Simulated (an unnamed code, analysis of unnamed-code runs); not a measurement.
Computed results, one entry a study.

### Spin states of V_Na in Na2WO4 (Fd-3m)

The cell holds 55 atoms: 15 Na, 8 W and 32 O. Its edges and angles: a = 9.109 Å, b = 9.109 Å, c = 9.109 Å, α = 90.0°, β = 90.0°, γ = 90.0°. It derives from Na2WO4 (space group Fd-3m). Nearest the centre at fractional (0.875, 0.375, 0.625): O46 at 2.51 Å, O54 at 2.52 Å, O42 at 2.52 Å, O27 at 2.52 Å, O38 at 2.52 Å, O28 at 2.52 Å, Na3 at 3.09 Å, Na7 at 3.09 Å.

- method: plane-wave PAW DFT, PBEsol; single point of a defect supercell from a chosen pattern of moments, total moment held; PAW set soft_1 (and 1 further level or step)
- program: the unnamed code and analysis of the unnamed code runs 0.2.0
- settings of one run: cutoff 420 eV, 1×1×1 k-mesh, smearing width 0.01 eV, host energy dense -2208.24 eV/atom, host miss at planned k 0.00293916 eV/atom, planned k 1x1x1 Gamma-centred, pattern (1, 0, 0, 0), neighbours (45, 53, 41, 26), PAW set soft 1, cell from the host's, relaxed in a run of its own
- cost: 6 runs, 2.3 min in all on 4 threads of Arm Neoverse V1, shared host (the runs of this entry)
- notes: The run is spin-polarised, with a total moment of 1.00 μB a cell (absolute 1.23). One k-point samples the zone, so gaps and level spacings can miss the band edges. Keep in mind: sampling at the zone centre alone can move energies of charged and open-shell states by tenths of an eV or more in cells of this size; PBEsol makes the gap too small and tends to spread out bound carriers; spin–orbit coupling, which can matter with heavy atoms, is left out.
- lowest total moment (PBEsol): 1 μB
- next total moment (PBEsol): 3 μB, 4.972 eV higher

Under PBEsol the 6 starts end in 2 distinct energies; a total of 1 μB lies lowest, 4.972 eV under 3 μB. In the lowest state the spheres of these neighbours hold 0.16 of the 1 μB, so most of the spin lies outside them or farther off.

[Hosts, paths, dates, database ids (printed as entryN), source tags and the programs' standing remarks are cut or masked in the printed files.]
